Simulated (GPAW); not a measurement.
## Second-order optical response of BeTe

Aim: the second-order susceptibility of BeTe, which has no centre of inversion. The cell comes from an older database entry, whose edges can differ from later determinations, mostly by under a per cent.

Method: DFT, PBE, plane-wave PAW (GPAW data sets), scalar-relativistic, independent-particle second-harmonic generation, in GPAW 26.7.0.

The database entry behind the starting cell differs from later determinations by our own check (an axis about 1.5 % short against later determinations), so it need not match the best structure at ambient conditions.

**1. Starting point**

It takes space group F-43m (No. 216, cubic). Conventional cell: a = 5.540 Å, b = 5.540 Å, c = 5.540 Å, α = 90.00°, β = 90.00°, γ = 90.00°. Nearest to Te lie 4 Be at 2.40 Å. Nearest to Be lie 4 Te at 2.40 Å. Farther neighbours and most contacts between anions are not listed.

As a file:

```cif
data_structure
_symmetry_space_group_name_H-M 'F-43m'
_symmetry_Int_Tables_number 216
_cell_length_a 5.5400
_cell_length_b 5.5400
_cell_length_c 5.5400
_cell_angle_alpha 90.000
_cell_angle_beta 90.000
_cell_angle_gamma 90.000
_cell_volume 170.03
loop_
_atom_site_label
_atom_site_type_symbol
_atom_site_symmetry_multiplicity
_atom_site_Wyckoff_symbol
_atom_site_fract_x
_atom_site_fract_y
_atom_site_fract_z
_atom_site_occupancy
Te1 Te 4 c 0.25000 0.25000 0.25000 1
Be1 Be 4 a 0.00000 0.00000 0.00000 1
```

**2. Ground state**

First the ground state: is it a metal or has it a gap?

This step: DFT, PBE, plane-wave PAW (GPAW data sets), scalar-relativistic, ground state (GPAW 26.7.0).

gs.py

```python
from ase import Atoms
from ase.dft.bandgap import bandgap
from gpaw import GPAW, PW, FermiDirac

atoms = Atoms(['Te', 'Be'],
              cell=[[0.000000000000, 2.770000000000, 2.770000000000],
                    [2.770000000000, 0.000000000000, 2.770000000000],
                    [2.770000000000, 2.770000000000, 0.000000000000]],
              scaled_positions=[[0.750000000000, 0.750000000000, 0.750000000000],
                                [0.000000000000, 0.000000000000, 0.000000000000]],
              pbc=[True, True, True])
atoms.calc = GPAW(mode=PW(400), xc='PBE', kpts={'size': (7, 7, 7), 'gamma': True},
                  occupations=FermiDirac(0.05), maxiter=150, txt='gs.txt')
print('energy (eV)', atoms.get_potential_energy())
print('Fermi level (eV)', atoms.calc.get_fermi_level())
print('valence electrons', atoms.calc.get_number_of_electrons())
print('gap (eV)', bandgap(atoms.calc, output=None)[0])
print('direct gap (eV)', bandgap(atoms.calc, direct=True, output=None)[0])
atoms.calc.write('gs.gpw')
```

On the command line:

```
$ OMP_NUM_THREADS=1 python gs.py
```

Numbers of over 12 decimals in the logs are rounded to 6 here.

What it wrote:

```text
__  _  _
 | _ |_)|_||  |
 |__||  | ||/\| - 26.7.0

Versions:
  Python: 3.12.14
  ASE:    3.29.0
  Numpy:  2.5.5
  Scipy:  1.18.1
  Libxc:  7.0.0

Input parameters:
  mode=PW(ecut=400.0),
  kpts=MonkhorstPack(size=(7, 7, 7), gamma=True),
  maxiter=150,
  occupations=Occupations(name='fermi-dirac', width=0.05, fixmagmom=False),
  xc=XC(name='PBE')

Diagonalizing LCAO Hamiltonian
Converting LCAO to pw mode

[...]
|          6 |         9.148 |     0.000 |
|          7 |         9.765 |     0.000 |

Gap: 1.919 eV
Transition (v -> c):
  (s=0, k=0, n=3, [0.00, 0.00, 0.00]) -> (s=0, k=16, n=4, [0.43, 0.43, 0.00])
Direct/indirect transitions are different
Direct gap: 3.584 eV
Transition at: (s=0, k=0, n=3, [0.00, 0.00, 0.00])

--- standard output ---
energy (eV) -7.590346
Fermi level (eV) 6.489019
valence electrons 8.0
gap (eV) 1.918921
direct gap (eV) 3.583906
[key lines of the parts left out:]
Converged in 8 steps
Free energy:      -7.590346
dipole moment: (-0.408313, -0.408313, -0.408313)  # |e|*Ang
```

Run time: 2.9 s. Hardware: 1 thread of Arm Neoverse V2, shared host; peak memory 0.12 GiB.

Numbers from this step:

| Quantity | Value |
| --- | --- |
| energy | -7.590 eV |
| Fermi energy | 6.489 eV |
| gap on the k-mesh | 1.919 eV |
| direct gap on the mesh | 3.584 eV |
| electrons | 8 |

There is a gap, 1.92 eV on this mesh (points off the mesh can give less).

**3. Momentum matrix elements**

First the matrix elements, on the mesh without point-group folding.

This step: DFT, PBE, plane-wave PAW (GPAW data sets), scalar-relativistic, bands at fixed density, momentum matrix elements (GPAW 26.7.0).

nlo.py

```python
from ase.dft.bandgap import bandgap
from gpaw import GPAW, FermiDirac
from gpaw.nlopt.matrixel import make_nlodata

calc = GPAW('gs.gpw').fixed_density(kpts={'size': (10, 10, 10), 'gamma': False}, nbands=20, convergence={'bands': 14},
                                    occupations=FermiDirac(0.001), symmetry={'point_group': False, 'time_reversal': True}, txt='nlo.txt')
print('gap (eV)', bandgap(calc, output=None)[0])
print('direct gap (eV)', bandgap(calc, direct=True, output=None)[0])
print('top band over the Fermi level (eV)', min(calc.get_eigenvalues(kpt=k)[13] for k in range(len(calc.get_ibz_k_points()))) - calc.get_fermi_level())
calc.write('nlo.gpw', mode='all')
make_nlodata('nlo.gpw', ni=0, nf=14).write('mml.npz')
```

On the command line:

```
$ OMP_NUM_THREADS=1 python nlo.py
```

What it wrote:

```text
Diagonalizing LCAO Hamiltonian
Converting LCAO to pw mode
convergence criteria:
- Maximum integral of absolute [eigenst]ate change: 4e-08 eV^2 / valence electron
maximum number of iterations: 150

SCF iterations
|iter     |      energy | eigst |  dens |
|iter:   1||             | +2.52 |       |
|iter:   2||             | +1.19 |       |
|iter:   3||             | -0.88 |       |
|iter:   4||             | -2.66 |       |
|iter:   5||             | -4.38 |       |
|iter:   6||             | -5.82 |       |
|iter:   7||             | -7.25 |       |
[...]
Versions:
  Python: 3.12.14
  ASE:    3.29.0
  Numpy:  2.5.5
  Scipy:  1.18.1
  Libxc:  7.0.0

Input parameters:
  mode=PW(ecut=400.0),
  convergence={'bands': 14},
  gpts=array([20, 20, 20]),
  kpts=MonkhorstPack(size=(10, 10, 10), gamma=False),
  maxiter=150,
  nbands=20,
  occupations=Occupations(name='fermi-dirac', width=0.001, fixmagmom=False),
  parallel={},
  symmetry=Symmetry(point_group=False),
  xc=XC(name='PBE')

--- standard output ---
gap (eV) 2.001420
direct gap (eV) 3.688512
top band over the Fermi level (eV) 10.935460
At least 0.01 GB of memory is required on master.
Calculating momentum matrix elements for spin channel 0.
3.021717s |----------------------------------------| Time: 1.426s
```

The job ended after 77 s (1 thread; peak memory 0.36 GiB).

This step gave:

```
direct gap on the mesh : 3.689 eV
```

**4. Second-harmonic generation**

χ(2) couples two photons to one and vanishes in a crystal with a centre of inversion.

This step: DFT, PBE, plane-wave PAW (GPAW data sets), scalar-relativistic, independent-particle second-harmonic generation (GPAW 26.7.0).

shg.py

```python
import numpy as np
from gpaw.mpi import world
from gpaw.nlopt.basic import NLOData
from gpaw.nlopt.shg import get_shg

nlodata = NLOData.load('mml.npz', comm=world)
w = np.linspace(0.05, 6, 121)
for pol in ['xyz']:
    x = get_shg(nlodata, freqs=w, eta=0.05, pol=pol, eshift=1.0, gauge='lg', out_name=f'shg_{pol}.npy')
    np.savetxt(f'shg_{pol}.txt', np.c_[w, x[1].real * 1e12, x[1].imag * 1e12], fmt='%.5g', header='eV, Re and Im chi(2) in pm/V')
```

On the command line:

```
$ OMP_NUM_THREADS=1 python shg.py
```

What it wrote:

```text

--- standard output ---
Calculating SHG spectrum (in 1 cores).
Calculation in the lg gauge for element xyz.
At least 26.92 MB of memory is required.
11.574149s |----------------------------------------| Time: 5.717s
```

Run time: 6.4 s. Hardware: 1 thread; peak memory 0.1 GiB.

Numbers from this step:

| Property | Result |
| --- | --- |
| largest chi(2) component at low energy | 7.065 pm/V |
| largest chi(2) at a resonance | 267.5 pm/V |

|χ(2)(−2ω;ω,ω)|, xyz against pump photon energy:

| pump photon energy (eV) | \|χ(2)(−2ω;ω,ω)\|, xyz (pm/V) |
| --- | --- |
| 0.25 | 7.13 |
| 0.50 | 7.35 |
| 0.75 | 7.72 |
| 1.00 | 8.30 |
| 1.25 | 9.15 |
| 1.50 | 10.4 |
| 1.75 | 12.2 |
| 2.00 | 15.0 |
| 2.25 | 20.8 |
| 2.50 | 54.2 |
| 2.75 | 60.2 |
| 3.00 | 106 |
| 3.25 | 117 |
| 3.50 | 94.7 |
| 3.75 | 91.2 |
| 4.00 | 72.8 |
| 4.25 | 42.5 |
| 4.50 | 58.6 |
| 4.75 | 89.8 |
| 5.00 | 52.9 |
| 5.25 | 180 |
| 5.50 | 28.6 |
| 5.75 | 38.2 |
| 6.00 | 44.2 |

**5. Shift current**

The shift current is the intrinsic part of the bulk photovoltaic effect.

This step: DFT, PBE, plane-wave PAW (GPAW data sets), scalar-relativistic, independent-particle shift current (GPAW 26.7.0).

shift.py

```python
import numpy as np
from ase.units import Ha
from gpaw.mpi import world
from gpaw.nlopt.basic import NLOData
from gpaw.nlopt.shift import get_shift

nlodata = NLOData.load('mml.npz', comm=world)
w = np.linspace(0.0, 8, 121)
for pol in ['xyz']:
    x = get_shift(nlodata, freqs=w, eta=0.2, pol=pol, eshift=1.0 / Ha, Etol=0.01, out_name=f'shift_{pol}.npy')
    np.savetxt(f'shift_{pol}.txt', np.c_[w, x[1].real * 1e6], fmt='%.5g', header='eV, sigma in uA/V^2')
```

On the command line:

```
$ OMP_NUM_THREADS=1 python shift.py
```

What it wrote:

```text

--- standard output ---
Calculating shift current (in 1 cores).
Calculation for element xyz.
At least 26.92 MB of memory is required.
0.874877s |----------------------------------------| Time: 0.337s
```

Elapsed: 1.1 s, on 1 thread; peak memory 0.1 GiB.

Numbers from this step:

- largest shift conductivity in size: 90.84 uA/V²

Table of shift-current conductivity, xyz by photon energy:

photon energy (eV), shift-current conductivity, xyz (uA/V²) and a bar from the least value:
```
      0.0        0.0 ##############################
      0.5       -0.1 ##############################
      1.0       -0.3 ##############################
      1.5       -0.5 ##############################
      2.0       -0.7 ##############################
      2.5       -1.1 ##############################
      3.0       -1.8 #############################
      3.5       -3.4 #############################
      4.0       -8.0 ###########################
      4.5      -40.5 ###############
      5.0      -78.7 
      5.5      -51.8 ##########
      6.0      -31.9 ##################
      6.5      -28.6 ###################
      7.0      -13.2 #########################
      7.5       -7.3 ###########################
      8.0       -2.4 #############################
```

**6. Outcome**

```
largest chi(2) component at low energy (second-harmonic generation, xyz, scissors 1 eV) : 7.07 pm/V
largest shift conductivity in size (shift current, scissors 1 eV)                       : 90.8 uA/V²
```

**Reading.** The largest component at low energy is 7.07 pm/V with a scissors shift of 1 eV; the highest resonance of the components run reaches 267 pm/V on the program's fine grid, a height that hangs on mesh and broadening. Heights and fine structure depend on the k-mesh and the broadening typed. These are independent-particle sums without local fields or excitons; the scissors shift is typed, and χ(2) falls as the gap grows. Spin-orbit coupling is left out although heavy atoms are present.

[Machine, clock and banner lines and Python warnings are left out of the logs.]

[Logs are printed without paths, hosts, clocks, repeated set-up lines and the standing remarks that a program may print on its own settings, such as how far it seeks lower states.]

[Hosts, paths, dates, database ids (printed as entryN), source tags and the programs' standing remarks are cut or masked in the printed files.]
